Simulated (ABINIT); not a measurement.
An input for ABINIT 10.8.3 (CaF2 (Fluorite)):

```
acell 3*1.0 Angstrom
rprim 
  0.000000000000 2.731000000000 2.731000000000
  2.731000000000 0.000000000000 2.731000000000
  2.731000000000 2.731000000000 -0.000000000000
ntypat 2
znucl 20 9
natom 3
typat 1 2 2
xred 
  0.000000000000 0.000000000000 0.000000000000
  0.250000000000 0.250000000000 0.250000000000
  0.750000000000 0.750000000000 0.750000000000
pp_dirpath "pseudos"
pseudos "Ca.upf, F.upf"
ecut 36
ngkpt 6 6 6
nshiftk 1
shiftk 0 0 0
kptopt 1
chksymbreak 0
istwfk *1
occopt 1
irdwfk 1
optdriver 99
bs_calctype 1
mbpt_sciss 2.928 eV
bs_loband 10
nband 15
bs_exchange_term 1
bs_coulomb_term 11
bs_coupling 0
bs_algorithm 1
bs_freq_mesh 0 17 0.1 eV
zcut 0.15 eV
ecuteps 4
ecutwfn 18
inclvkb 2
irdscr 1
indata_prefix "in"
outdata_prefix "out"
tmpdata_prefix "tmp"
```

```sh
OMP_NUM_THREADS=1 mpirun -n 4 abinit run.abi > log
```

Q: How long will it take on 4 MPI ranks of Arm Neoverse V2, shared host, and how much memory?

It took 2 min; on shared hardware allow 60 s to 4 min. Peak host memory was 0.46 GiB.

The kernel grows as the square of the matrix size, and full diagonalisation as its cube.

[Paths, hosts, dates, memory and timing lines, banners, echoed tables and standing remarks are left out of the program output.]

[Logs are printed without paths, hosts, clocks, repeated set-up lines and the standing remarks that a program may print on its own settings, such as how far it seeks lower states.]

[Runs of the session that timed out or met a known fault of the program may be left out.]

[Hosts, paths, dates, database ids (printed as entryN), source tags and the programs' standing remarks are cut or masked in the printed files.]

[G0W0 gaps are taken among the corrected bands and points alone; a level outside them can change the order at an edge.]

[Where the unnamed code stands beside ABINIT at settings called matched, ABINIT's density can come from a denser mesh and the files from another edition; pairs whose starting gaps differed by over 0.03 eV were left out, so agreement reads better than it is.]
